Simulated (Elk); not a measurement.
# NaTiS2: cost and accuracy of the k mesh

Wanted: the cheapest choice of the k mesh that holds the magnetic results of NaTiS2.

Calculated with Elk 11.2.3 (patched build); LDA (Perdew-Wang) with U = 2.40 eV on Ti d; all-electron APW+lo, Dirac cores, scalar-relativistic bands.

Most raw output is cut from this account.

### 1. The starting structure

It takes space group R-3m (No. 166, trigonal). Conventional cell: a = 3.469 Å, b = 3.469 Å, c = 20.580 Å, α = 90.00°, β = 90.00°, γ = 120.00°. Na has 6 S at 2.98 Å nearest. Nearest to Ti lie 6 S at 2.35 Å. Nearest to S lie 3 Ti at 2.35 Å and 3 Na at 2.98 Å. Farther neighbours and most contacts between anions are not listed.

As a file:

```cif
data_structure
_symmetry_space_group_name_H-M 'R-3m:H'
_symmetry_Int_Tables_number 166
_cell_length_a 3.4690
_cell_length_b 3.4690
_cell_length_c 20.5800
_cell_angle_alpha 90.000
_cell_angle_beta 90.000
_cell_angle_gamma 120.000
_cell_volume 214.48
loop_
_atom_site_label
_atom_site_type_symbol
_atom_site_symmetry_multiplicity
_atom_site_Wyckoff_symbol
_atom_site_fract_x
_atom_site_fract_y
_atom_site_fract_z
_atom_site_occupancy
Na1 Na 3 b 0.33333 0.66667 0.16667 1
Ti1 Ti 3 a 0.00000 0.00000 0.00000 1
S1 S 6 c 0.00000 0.00000 0.27400 1
```

### 2. Rung 1 (mesh 2×2×2), start ferro +

The ladder starts at a coarse mesh; cost grows with the number of points.

Moments are seeded by fields in the spheres (the last three columns under atoms), set against the wanted direction and reduced each loop.

Contents of elk.in:

```
tasks
  0

xctype
  3

rgkmax
  7.0

nempty
  12

swidth
  0.0005

reducebf
  0.6

epsengy
  1e-05

maxscl
  100

lmaxi
  3

spincore
  .true.

nrmtscf
  0.5

spinpol
  .true.

sppath
  './'

avec
  3.27772996316 1.89239827655 12.96352121493
  -3.27772996316 1.89239827655 12.96352121493
  0.00000000000 -3.78479655309 12.96352121493

atoms
  3
  'Na.in'
  1
  0.5000000000 0.5000000000 0.5000000000   0.000000 0.000000 0.000000
  'Ti.in'
  1
  0.0000000000 0.0000000000 0.0000000000   0.000000 0.000000 -0.150000
  'S.in'
  2
  0.2740000000 0.2740000000 0.2740000000   0.000000 0.000000 0.000000
  0.7260000000 0.7260000000 0.7260000000   0.000000 0.000000 0.000000

ngridk
  2 2 2

dft+u
  1 1
  2 2 0.088198 0.000000
```

The run is started by

```
$ OMP_NUM_THREADS=2 elk
```

Elapsed: 46 s, on 2 threads of AMD EPYC 9R14 (Zen 4), shared host; peak memory 0.12 GiB.

Spin moment in the muffin-tin sphere by atom:

```csv
atom,spin moment in the muffin-tin sphere (μB)
Na1,0.006
Ti2,0.682
S3,0.019
S4,0.019
```

Read from the output:

```
magnetization : 1.000 μB
final state   : ferromagnetic
```

After 60 cycles the largest moment stands at 0.682 μB.

### 3. Rung 2 (mesh 4×4×4), start ferro +

elk.in, as its differences from that of step 2:

```diff
@@ -58,3 +58,3 @@
 ngridk
-  2 2 2
+  4 4 4
```

The run is started by

```
$ OMP_NUM_THREADS=2 elk
```

Elapsed: 45 s, on 2 threads; peak memory 0.12 GiB.

Spin moment in the muffin-tin sphere by atom:

```csv
atom,spin moment in the muffin-tin sphere (μB)
Na1,0.000
Ti2,0.294
S3,-0.002
S4,-0.002
```

Read from the output:

```yaml
magnetization: 0.3751 μB
final_state: ferromagnetic
```

The largest moment moves by -0.39 μB from rung 1, at 1.1 times its CPU time.

### 4. Rung 3 (mesh 4×4×4), start ferro +

elk.in is that of step 3.

The run is started by

```
$ OMP_NUM_THREADS=2 elk
```

Elapsed: 44 s, on 2 threads; peak memory 0.12 GiB.

Read from the output:

```
magnetization  : 0.3751 μB
final state    : ferromagnetic
largest moment : 0.2942 μB
```

The largest moment is that of rung 2, at 0.98 times its CPU time.

### 5. Rung 4 (mesh 6×6×6), start ferro +

elk.in, as its differences from that of step 4:

```diff
@@ -58,3 +58,3 @@
 ngridk
-  4 4 4
+  6 6 6
```

The run is started by

```
$ OMP_NUM_THREADS=2 elk
```

The job ended after 3.3 min (2 threads; peak memory 0.13 GiB).

Read from the output:

| Property | Result |
| --- | --- |
| magnetization | 0.7804 μB |
| final state | ferromagnetic |
| largest moment | 0.5751 μB |

The largest moment moves by +0.28 μB from rung 3, at 5.0 times its CPU time.

### 6. Rung 5 (mesh 8×8×8), start ferro +

elk.in, as its differences from that of step 5:

```diff
@@ -58,3 +58,3 @@
 ngridk
-  6 6 6
+  8 8 8
```

The run is started by

```
$ OMP_NUM_THREADS=2 elk
```

The job ended after 4.2 min (2 threads; peak memory 0.16 GiB; 8.1 min of CPU time).

Read from the output:

| Property | Result |
| --- | --- |
| magnetization | 0.8953 μB |
| final state | ferromagnetic |
| largest moment | 0.6440 μB |

The largest moment moves by +0.07 μB from rung 4, at 1.3 times its CPU time.

### 7. Side by side

Ladder, by row:

```csv
rung,mesh,state from the first start,"moment, first (μB)",CPU time (s)
1,2x2x2,ferromagnetic,0.6817,70.4
2,4x4x4,ferromagnetic,0.2942,76.55
3,4x4x4,ferromagnetic,0.2942,74.66
4,6x6x6,ferromagnetic,0.5751,371.1
5,8x8x8,ferromagnetic,0.644,484.3
```

### 8. Results

```json
{"range of the moment in the table, first start": "0.294 to 0.682 μB", "range of CPU time": "70 s to 8.1 min"}
```

In words: Only the last rung can serve as the reference, and the rung before it is still 0.069 μB away, so convergence is not shown. Rungs 2 and 3 have the same input, so their agreement tests nothing. Only the parallel start was run, so no other order was compared. The net moment is no whole number, as in a metal, where a U can create or inflate moments that the crystal lacks. Under a U a part-filled d shell can order its orbitals; no such lower state was searched for, and the cell's symmetry can forbid it.

[Logs and program files are shortened in this print: banners, set-up blocks, solver, clock and traceback lines can be left out without a mark of their own.]

[Logs are printed without paths, hosts, clocks, repeated set-up lines and the standing remarks that a program may print on its own settings, such as how far it seeks lower states.]

[Hosts, paths, dates, database ids (printed as entryN), source tags and the programs' standing remarks are cut or masked in the printed files.]

[Where a cell is said to come from a database of computed structures, the database is the Materials Project.]
